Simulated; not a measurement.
# The substitutional impurity As_S in Ga2S3 (Cc) at charge 0, part 2 of 2

One charge state (0) of a substitutional impurity in Ga2S3 (Cc), run in a cell of 40 host atoms with 1 S taken out and 1 As put in.

Plane-wave PAW DFT, PBEsol; relaxation and single points of a defect supercell.

So far: The starting structure; Relaxation, PBEsol.

## Step 2: Relaxation, PBEsol (continued)

Level of this step: plane-wave PAW DFT, PBEsol; relaxation of all atoms of a defect supercell.

The steps of the relaxation:

| step | energy less that of the first step (eV) | largest force component (eV/Å) |
| --- | --- | --- |
| 1 | 0.0000 | 1.0288 |
| 2 | -0.6745 | 0.4475 |
| 3 | -0.7980 | 0.1568 |
| 4 | -0.8224 | 0.0847 |
| 5 | -0.8312 | 0.0283 |
| 6 | -0.8328 | 0.0188 |
| 7 | -0.8333 | 0.0108 |
| 8 | -0.8332 | 0.0152 |
| 9 | -0.8334 | 0.0035 |

Relaxation step 8 was tried and not accepted.

The atoms that moved most (Å, from the sites as typed, ahead of the random displacement, the mean shift of all atoms taken out):

| atom | dx | dy | dz | length |
| --- | --- | --- | --- | --- |
| As21 | -0.021 | 0.238 | -0.150 | 0.282 |
| S33 | -0.109 | 0.098 | 0.126 | 0.194 |
| S38 | 0.017 | -0.130 | 0.075 | 0.151 |
| Ga10 | 0.041 | -0.125 | -0.021 | 0.134 |
| S20 | 0.077 | -0.076 | -0.070 | 0.128 |
| Ga1 | 0.002 | 0.120 | -0.045 | 0.128 |
| S29 | -0.113 | -0.015 | -0.008 | 0.114 |
| S39 | -0.071 | -0.055 | 0.052 | 0.104 |

The relaxed structure:

```xyz
40
Lattice="-3.6043 6.3936 6.0053 7.5183 0.0000 5.9969 11.1226 6.3936 -0.0085" Properties=species:S:1:pos:R:3 pbc="T T T"
Ga    1.9523    3.7489    2.2356
Ga    7.5238    6.7466    2.3047
Ga    3.8897    6.8003    8.2621
Ga    9.5146   10.0195    8.2590
Ga   11.2942    2.8343    5.2118
Ga   16.8556    5.9648    5.2525
Ga    5.6624    5.9383    5.2827
Ga   11.3005    9.1795    5.2467
Ga    3.7223    0.6664    2.2199
Ga    9.3550    3.6952    2.2001
Ga    5.7042    3.7901    8.2096
Ga   11.2966    7.0350    8.2314
Ga    7.4603    2.6413    5.1938
Ga   13.0980    5.7573    5.2284
Ga    1.9318    5.8215    5.2669
Ga    7.5465    8.9317    5.2455
S     0.0370    2.6162    2.9445
S     5.5583    5.7385    2.9581
S     1.9286    5.7988    8.9592
S     7.5991    8.9047    8.8951
As    9.3029    4.0556    5.8115
S    14.9065    6.9782    5.9915
S     3.7588    7.0478    5.9646
S     9.3473   10.1926    5.9481
S     7.3995    2.6304    2.8668
S    12.9790    5.8510    2.9175
S     9.3878    5.9361    8.9699
S    14.9714    8.9713    8.9396
S     5.4948    3.7220    5.9082
S    11.1944    6.9324    5.9119
S     0.0319    6.9872    5.9225
S     5.6467   10.1147    5.9024
S     7.4006    0.6576    6.2231
S    13.1419    3.7274    6.0608
S     1.9219    3.8006    6.1538
S     7.4562    6.9114    6.1561
S     3.6815    2.6716    3.1416
S     9.3291    5.7146    3.1694
S     5.6363    5.7898    9.1515
S    11.3279    9.0648    9.0851
```

The largest force component ends at 0.0035 eV/Å, within the tolerance of 0.01 eV/Å. The energy fell by 0.83 eV, counted from the randomly displaced start.

Neighbours of As21 at the end:

| atom | distance (Å) |
| --- | --- |
| Ga13 | 2.404 |
| Ga5 | 2.412 |
| Ga1 | 2.446 |
| S38 | 3.120 |
| S36 | 3.418 |
| S30 | 3.444 |
| Ga10 | 3.630 |
| S27 | 3.677 |

## Step 3: Levels and charges at this geometry

This run also reports how far each state near the gap is spread, and the spin density at the nuclei.

The input, q0_M1.point/input.yaml:

```yaml
crystal:
  checkpoint: "../q0_M1.relax.run"
  host: checkpoint
basis:
  ecutwfc: 420
  xc_grid: 2
hamiltonian:
  xc: pbesol
kpoints:
  mp_grid: { grid: [1, 1, 1], shift: [0.25, 0.25, 0.25] }
magnetization:
  spin_polarized: true
  initial_magnetization: 1
  spin_locking: { lock_magnetization: hard }
scf:
  occupations: { method: fixed }
  max_iter: 100
output:
  forces: true
  eigenvalues: true
  charged_corrections:
    epsilon: [[6.16, 0.0, -0.09], [0.0, 6.28, 0.0], [-0.09, 0.0, 6.43]]
    static_epsilon: [[9.45, 0.0, -1.87], [0.0, 9.32, 0.0], [-1.87, 0.0, 12.55]]
    defect_position: [0.212837, 0.784322, 0.375729]
  eigenstates: { localisation: true }
  populations: true
  efg: {}
checkpoint:
  read: "../q0_M1.relax.run"
  write: "../q0_M1.point.run"
  compress: false
  write_wavefunctions: false
  write_every: 100000
```

On the command line:

```
dft run input.yaml --threads 2 --pin off --max-ram 3768MiB --backend cpu --events-out ev --progress --plain --runs-dir out
```

Numbers of over 12 decimals in the logs are rounded to 6 here.

Log:

```text
[...]
crystal.checkpoint: the structure is that of <dir>, a `relax` run, at its step 9: its result, under pbesol at a charge of 0 e; 40 atoms read, 0 with a starting moment; crystal.structure_sha256 for this input is
[...]
Crystal: 40 atoms, lattice volume = 853.735 Å³
Basis set: ecut = 420 eV, 16707 PW (Γ), exchange–correlation on 128×144×180 points (8 copies of the dense FFT grid, shifted against one another)
Bands: 221, of which v1, the nominal top of the filled ones, is band 181 counted from 1 (180 counted from 0)
Symmetry: 1 space group operations
[...]
k-points: 1
[...]
Stability of the state it starts from, as read at its close in the collinear treatment: not read negative (Ritz values of 1 − χ₀K, real part plus size of imaginary part, from 1.1 to 1.2, by its mixing steps under no symmetry); [...]
Starting moments: Σ|m| = 1 μB on 40 of 40 sites; this step starts from the density that it was given
[...]
SCF iter   1: F=—  HF=-85082.362099 eV  |F-HF|=—  |Δ(HF+E_count)|=         —  Δρ=5.35e-7 (↑5.34e-7 ↓5.35e-7)  dr2=1.14e-8  dr2_m=5.52e-11  M=1.000 μB ∫|m|=1.090 μB  β_m=0.30  ethr=1.00e-11  ⟨swp⟩=4.0  Hψ=1102  notcnv=0
[...]
SCF iter   2: F=-85082.362099 eV  HF=-85082.362099 eV  |F-HF|=3.87e-9  |Δ(HF+E_count)|=  8.15e-10  Δρ=3.77e-7 (↑3.77e-7 ↓3.75e-7)  dr2=6.20e-9  dr2_m=2.78e-11  M=1.000 μB ∫|m|=1.090 μB  ethr=3.17e-12  ⟨swp⟩=3.0  Hψ=813  notcnv=0
SCF 1 converged in 2 iterations: F = -85082.362099 eV  dr2 = 6.20e-9
[...]
SCF converged after 2 iterations
[...]
Magnetization: 1.0000 μB (181.0000 up, 180.0000 down)
Absolute magnetization: 1.0850 μB (∫|ρ↑−ρ↓|, with the PAW one-centre terms)
[...]
Per-site moments (μB) at R_I (Å): [(0.014056, 0.919773), (0.00299707, 0.929002), (4.515270248398028e-5, 0.909623), [... 37 left out ...]
Free energy (F): -85082.362099 eV
[...]
Internal energy: -85082.362099 eV  (E = F + TS)
E sigma→0 (E₀):  -85082.362099 eV
Fermi energy:    5.707331 (↑ 5.690456, ↓ 5.707331) eV
[...]
--- Forces (eV/Å), atoms counted from 1 ---
  atom   1  Ga     0.00055171    -0.00108664    -0.00167385
  atom   2  Ga    -0.00078734     0.00177028    -0.00117470
  [... 2 atoms left out ...]
  atom   5  Ga     0.00152530     0.00028104     0.00113281
  [... 7 atoms left out ...]
  atom  13  Ga     0.00051825    -0.00077128    -0.00037592
  [... 3 atoms left out ...]
  atom  17  S     -0.00152994    -0.00059024     0.00037022
  [... 3 atoms left out ...]
  atom  21  As    -0.00001516     0.00158881     0.00193633
  [... 8 atoms left out ...]
  atom  30  S      0.00034888     0.00002095    -0.00027444
  atom  31  S      0.00053352    -0.00014013    -0.00031058
  [... 1 atom left out ...]
  atom  33  S     -0.00142178     0.00109505    -0.00059876
  [... 2 atoms left out ...]
  atom  36  S     -0.00024804     0.00097789     0.00248000
  [... 1 atom left out ...]
  atom  38  S     -0.00051393    -0.00218338     0.00038495
  [... 2 atoms left out ...]
  max |Σ_I F_I| component: 7.83e-6 eV/Å
--- PAW observables at the nuclei: V_zz in 10²¹ V/m², potentials from the cell's mean, atoms counted from 1 ---
  atom   1  Ga V_zz =    -5.312301   η = 0.4125   by run symmetry: allowed
            electrostatic potential = -4128.722072 V   contact ρ = 187043.828558 e/Å³   contact ρ_s (e/Å³): all electrons +0.641971, valence +0.637305
  [... 6 lines on atoms farther from the defect left out ...]
  atom   5  Ga V_zz =    -6.364589   η = 0.8258   by run symmetry: allowed
[...]
atom  13  Ga V_zz =    -5.390783   η = 0.4737   by run symmetry: allowed
[...]
atom  17  S  V_zz =    -9.456235   η = 0.3001   by run symmetry: allowed
[...]
atom  21  As V_zz =   +15.253024   η = 0.1656   by run symmetry: allowed
[...]
atom  30  S  V_zz =    -9.313075   η = 0.1143   by run symmetry: allowed
[...]
atom  31  S  V_zz =    -9.870684   η = 0.1269   by run symmetry: allowed
[...]
atom  33  S  V_zz =   -14.635556   η = 0.5152   by run symmetry: allowed
[...]
atom  36  S  V_zz =   -14.340515   η = 0.5080   by run symmetry: allowed
[...]
atom  38  S  V_zz =    -8.488152   η = 0.8927   by run symmetry: allowed
[...]
--- Band table (eV) ---
[...]
--- Löwdin populations: 40 sites ---
  site symbol       q [e]    m [muB]
     0     Ga     12.7906     0.0294
     1     Ga     12.7154     0.0076
  [... 2 atoms left out ...]
     4     Ga     12.7979     0.0087
  [... 7 atoms left out ...]
    12     Ga     12.8030     0.0004
  [... 3 atoms left out ...]
    16      S      6.0732     0.0287
  [... 3 atoms left out ...]
    20     As     14.9683     0.4551
  [... 8 atoms left out ...]
    29      S      6.0903     0.0156
    30      S      6.0746     0.0273
  [... 1 atom left out ...]
    32      S      6.1852     0.0516
  [... 2 atoms left out ...]
    35      S      6.1924     0.0223
  [... 1 atom left out ...]
    37      S      6.1269     0.1934
  [... 2 atoms left out ...]
  spilling = 0.004419 (of n_electrons = 361.000000)
```

Run time: 38 s. Hardware: 2 threads of Arm Neoverse V2, shared host; peak memory 2.1 GiB.

From eigenstates.tsv, first k-point; energies on the run's zero. The participation number counts the atoms that a state is spread over, of 40; bands count from 0.

| spin | band | energy (eV) | occupation | participation | largest share on | share |
| --- | --- | --- | --- | --- | --- | --- |
| down | 174 | 4.887 | 1.00 | 14.5 | S35 | 0.16 |
| down | 175 | 5.024 | 1.00 | 12.4 | S33 | 0.21 |
| down | 176 | 5.228 | 1.00 | 14.5 | S39 | 0.14 |
| down | 177 | 5.338 | 1.00 | 12.0 | S40 | 0.20 |
| down | 178 | 5.451 | 1.00 | 10.6 | S39 | 0.20 |
| down | 179 | 5.707 | 1.00 | 9.8 | S34 | 0.19 |
| down | 180 | 6.044 | 0.00 | 6.2 | As21 | 0.34 |
| down | 181 | 8.179 | 0.00 | 30.3 | Ga2 | 0.06 |
| down | 182 | 8.305 | 0.00 | 33.5 | Ga12 | 0.05 |
| down | 183 | 8.367 | 0.00 | 32.5 | Ga6 | 0.05 |
| down | 184 | 8.441 | 0.00 | 29.8 | Ga16 | 0.08 |
| up | 175 | 4.967 | 1.00 | 12.6 | S33 | 0.20 |
| up | 176 | 5.189 | 1.00 | 14.4 | S33 | 0.15 |
| up | 177 | 5.307 | 1.00 | 12.2 | S40 | 0.20 |
| up | 178 | 5.414 | 1.00 | 9.2 | S39 | 0.25 |
| up | 179 | 5.652 | 1.00 | 10.6 | As21 | 0.22 |
| up | 180 | 5.691 | 1.00 | 11.2 | S35 | 0.15 |
| up | 181 | 8.163 | 0.00 | 29.3 | Ga2 | 0.07 |
| up | 182 | 8.290 | 0.00 | 34.1 | S28 | 0.04 |
| up | 183 | 8.354 | 0.00 | 33.1 | Ga6 | 0.06 |
| up | 184 | 8.427 | 0.00 | 30.0 | Ga16 | 0.08 |
| up | 185 | 8.492 | 0.00 | 33.5 | Ga8 | 0.06 |

Under PBEsol at one point at (¼, ¼, ¼), the highest filled state is spin down, spread over 10 of 40 atoms, and the lowest empty one, 0.34 eV above it, is spin down, spread over 6 of 40 atoms.

Valence electrons by atom (Löwdin), nearest atoms first, with the excess over far atoms of the same element, which can also hold differences between inequivalent host sites (the log counts sites from 0):

| atom | distance from the centre (Å) | electrons | excess |
| --- | --- | --- | --- |
| As21 | 0.29 | 14.968 | - |
| Ga1 | 2.27 | 12.791 | 0.063 |
| Ga13 | 2.32 | 12.803 | 0.075 |
| Ga5 | 2.34 | 12.798 | 0.070 |
| S38 | 3.38 | 6.127 | 0.022 |
| S36 | 3.62 | 6.192 | 0.087 |
| S30 | 3.65 | 6.090 | -0.015 |
| S17 | 3.66 | 6.073 | -0.032 |

The largest moments in the atoms' spheres: As21 0.21, S38 0.12, S37 0.04, S33 0.03, S17 0.02, S31 0.02 μB.

Contact couplings A = (2/3) μ0 ge μB gN μN ρs / (2S h), for each element's most abundant magnetic isotope:

| atom | isotope | distance from the centre (Å) | contact spin density (e/Å³) | A (MHz) |
| --- | --- | --- | --- | --- |
| As21 | 75As | 0.29 | 5.54 | 630.7 |
| Ga1 | 69Ga | 2.27 | 0.642 | 102.3 |
| Ga13 | 69Ga | 2.32 | -0.397 | -63.4 |
| Ga6 | 69Ga | 5.59 | 0.218 | 34.7 |
| Ga5 | 69Ga | 2.34 | 0.193 | 30.7 |
| Ga10 | 69Ga | 3.77 | -0.144 | -22.9 |
| S38 | 33S | 3.38 | 0.378 | 19.2 |
| Ga2 | 69Ga | 5.02 | 0.109 | 17.4 |
| Ga16 | 69Ga | 5.46 | 0.0922 | 14.7 |
| S36 | 33S | 3.62 | 0.165 | 8.4 |

## Step 4: A variation

The first relaxation is repeated from another random start, with a change in its input.

The input, q0_M1.try2/input.yaml:

```yaml
crystal:
  lattice:
    - [-3.60433986, 6.3936477, 6.00532851]
    - [7.51825007, 0.0, 5.99686304]
    - [11.12258993, 6.3936477, -0.00846546]
  atoms:
    - { symbol: Ga, position: [0.32505028, 0.05559393, 0.24172776] }
    - { symbol: Ga, position: [0.32505028, 0.05559393, 0.74172776] }
[... 2 atom lines left out ...]
    - { symbol: Ga, position: [0.00827224, 0.87237197, 0.42494972] }
[... 7 atom lines left out ...]
    - { symbol: Ga, position: [0.15922358, 0.71234853, 0.24405346] }
[... 3 atom lines left out ...]
    - { symbol: S, position: [0.36963043, 0.1252303, 0.03409942] }
[... 2 atom lines left out ...]
    - { symbol: S, position: [0.86963043, 0.6252303, 0.53409942] }
    - { symbol: As, position: [0.21590058, 0.77896014, 0.38036957] }
[... 5 atom lines left out ...]
    - { symbol: S, position: [0.54028686, 0.94651973, 0.37604038] }
[... 1 atom line left out ...]
    - { symbol: S, position: [0.37395962, 0.61284697, 0.20971314] }
    - { symbol: S, position: [0.37395962, 0.61284697, 0.70971314] }
[... 2 atom lines left out ...]
    - { symbol: S, position: [0.05019046, 0.96692292, 0.03646361] }
[... 2 atom lines left out ...]
    - { symbol: S, position: [0.55019046, 0.46692292, 0.53646361] }
[... 1 atom line left out ...]
    - { symbol: S, position: [0.21353639, 0.30357699, 0.69980954] }
[... 1 atom line left out ...]
    - { symbol: S, position: [0.71353639, 0.80357699, 0.69980954] }
  host:
    repeats: [1, 1, 1]
    atoms:
      - { symbol: Ga, position: [0.32505028, 0.05559393, 0.24172776] }
      - { symbol: Ga, position: [0.32505028, 0.05559393, 0.74172776] }
      # ... 38 more atoms of the perfect host
basis:
  ecutwfc: 420
  xc_grid: 2
hamiltonian:
  xc: pbesol
kpoints:
  mp_grid: { grid: [1, 1, 1], shift: [0.25, 0.25, 0.25] }
magnetization:
  spin_polarized: true
  initial_magnetization: 1
  spin_locking: { lock_magnetization: hard }
scf:
  occupations: { method: fixed }
  max_iter: 100
output:
  forces: true
  charged_corrections:
    epsilon: [[6.16, 0.0, -0.09], [0.0, 6.28, 0.0], [-0.09, 0.0, 6.43]]
    static_epsilon: [[9.45, 0.0, -1.87], [0.0, 9.32, 0.0], [-1.87, 0.0, 12.55]]
    defect_position: [0.212837, 0.784322, 0.375729]
relax:
  f_tol: 0.01
  max_steps: 40
  random_displacement: { seed: 10046 }
  constraints:
    - { sites: [1, 2, 3, 5, 6, 7, 8, 9, 10, 11, 13, 14, 15, 16, 17, 18, 19, 21, 22, 23, 24, 25, 26, 27, 28, 29, 30, 31, 32, 33, 34, 35, 36, 38, 39], fix: xyz }
```

Log:

```text
[...]
Crystal: 40 atoms, lattice volume = 853.735 Å³
Basis set: ecut = 420 eV, 16707 PW (Γ), exchange–correlation on 128×144×180 points (8 copies of the dense FFT grid, shifted against one another)
Bands: 221, of which v1, the nominal top of the filled ones, is band 181 counted from 1 (180 counted from 0)
Symmetry: 1 space group operations
k-points: 1
[...]
Starting moments: Σ|m| = 1 μB on 40 of 40 sites
[...]
SCF iter   1: F=—  HF=-85085.388214 eV  |F-HF|=—  |Δ(HF+E_count)|=         —  Δρ=1.90e-2 (↑1.83e-2 ↓1.90e-2)  dr2=1.37e1  dr2_m=9.43e-2  M=1.000 μB ∫|m|=1.030 μB  β_m=0.30  ethr=3.10e-3  ⟨swp⟩=5.0  Hψ=1526  notcnv=0  defer=72
[...]
SCF iter   9: F=-85081.932916 eV  HF=-85081.932917 eV  |F-HF|=1.52e-6  |Δ(HF+E_count)|=   8.00e-6  Δρ=7.38e-6 (↑7.06e-6 ↓7.38e-6)  dr2=1.69e-6  dr2_m=5.79e-9  M=1.000 μB ∫|m|=1.091 μB  ethr=6.93e-10  ⟨swp⟩=4.0  Hψ=1284  notcnv=0
SCF 1 converged in 9 iterations: F = -85081.932916 eV  dr2 = 1.69e-6
[...]
relax step   1: F+E_penalty+E_count = -85081.93291567 eV  Δ(F+E_penalty+E_count) = +0.000e0 eV  max|allowed force component| = 1.300e0 eV/Å  Δτ_max = 0.0000 Å  (9 SCF iters, dr2 threshold 2.50e-6 eV, accepted)
[...]
relax step   2: F+E_penalty+E_count = -85082.16797528 eV  Δ(F+E_penalty+E_count) = -2.351e-1 eV  max|allowed force component| = 4.386e-1 eV/Å  Δτ_max = 0.1492 Å  (5 SCF iters, dr2 threshold 1.00e-4 eV, accepted)
[...]
atom  40  S      0.03280669     0.00237988     0.00134823
  max |Σ_I F_I| component: 7.52e-6 eV/Å
--- Band table (eV) ---
[...]
--- Relaxed structure (5 steps of the walk, 5 accepted, 0 SCFs on fresh bases) ---
  F+E_penalty+E_count = -85082.20892153 eV   max|allowed force component| = 8.392e-3 eV/Å
  atoms:
    - { symbol: Ga, position: [0.327193, 0.051770, 0.244933] }
    - { symbol: Ga, position: [0.325050, 0.055594, 0.74172776] }
    - { symbol: Ga, position: [0.825050, 0.55559393, 0.241728] }
    - { symbol: Ga, position: [0.82505028, 0.555594, 0.741728] }
    - { symbol: Ga, position: [0.009463, 0.868564, 0.427671] }
    - { symbol: Ga, position: [0.008272, 0.872372, 0.92494972] }
    - { symbol: Ga, position: [0.508272, 0.372372, 0.424950] }
    - { symbol: Ga, position: [0.508272, 0.372372, 0.924950] }
[...]
- { symbol: Ga, position: [0.160299, 0.709954, 0.246313] }
    - { symbol: Ga, position: [0.159224, 0.712349, 0.744053] }
    - { symbol: Ga, position: [0.659224, 0.212349, 0.244053] }
    - { symbol: Ga, position: [0.659224, 0.212349, 0.744053] }
    - { symbol: S, position: [0.369630, 0.125230, 0.034099] }
    - { symbol: S, position: [0.369630, 0.125230, 0.53409942] }
    - { symbol: S, position: [0.869630, 0.625230, 0.034099] }
    - { symbol: S, position: [0.869630, 0.625230, 0.53409942] }
    - { symbol: As, position: [0.227627, 0.751959, 0.401063] }
    - { symbol: S, position: [0.215901, 0.778960, 0.88036957] }
    - { symbol: S, position: [0.715901, 0.27896014, 0.380370] }
    - { symbol: S, position: [0.715901, 0.278960, 0.880370] }
    - { symbol: S, position: [0.040287, 0.446520, 0.376040] }
[...]
- { symbol: S, position: [0.213536, 0.303577, 0.199810] }
    - { symbol: S, position: [0.216268, 0.313045, 0.694454] }
    - { symbol: S, position: [0.713536, 0.80357699, 0.199810] }
    - { symbol: S, position: [0.713536, 0.80357699, 0.699810] }
[key lines of the parts left out:]
SCF converged after 2 iterations
Magnetization: 1.0000 μB (181.0000 up, 180.0000 down)
Free energy (F): -85082.208922 eV
Fermi energy:    5.714839 (↑ 5.680862, ↓ 5.714839) eV
```

Run time: 2.1 min. Hardware: 2 threads; peak memory 2.1 GiB.

The run converged with other settings, drawn as a test and not checked for convergence; the results below rest on the first set.

What was changed: neighbours alone relax (within 3.6 A).

Its energy stands 0.153 eV above that of the sound run.

## Step 5: Summary of results

```
charge                                                                 : 0
total moment                                                           : 1.00 μB, locked in the input
energy gained in the first finished relaxation of this state as set up : 0.83 eV, from the randomly displaced start
largest displacement from the ideal sites                              : 0.28 Å
neighbours of As21                                                     : Ga 2.40, Ga 2.41, Ga 2.45, S 3.12, S 3.42, S 3.44 Å
move of As21 off its site                                              : 0.28 Å
highest filled state at the first k-point                              : spin down, spread over 10 of 40 atoms
lowest empty state at the first k-point                                : 0.34 eV above it, spin down, spread over 6 of 40 atoms
largest contact hyperfine coupling                                     : 631 MHz (75As, As21)
```

**Reading.** At charge 0 the cell relaxes by 0.83 eV from its start (a figure that depends in part on that start) in its first finished relaxation; after the last one (PBEsol) atoms stand up to 0.28 Å from the ideal sites; at the first k-point the highest filled state is spread over 10 of 40 atoms and the lowest empty one lies 0.34 eV above it. The energy fell by 0.833 eV from the randomly displaced start; against the sites as typed, As21 ends farthest off, by 0.28 Å, once the mean shift is taken out. Keep in mind: one k-point off the zone centre stands for the whole zone; PBEsol makes the gap too small and tends to spread out bound carriers.

[Logs are printed without paths, hosts, clocks, repeated set-up lines and the standing remarks that a program may print on its own settings, such as how far it seeks lower states.]

[Hosts, paths, dates, database ids (printed as entryN), source tags and the programs' standing remarks are cut or masked in the printed files.]

[A defect's name tells the site on which it was built; relaxed atoms can leave that site.]

[For some hosts the program warned that the k-mesh of the response run may be too coarse for force constants and the static dielectric constant; such warnings are not shown here.]
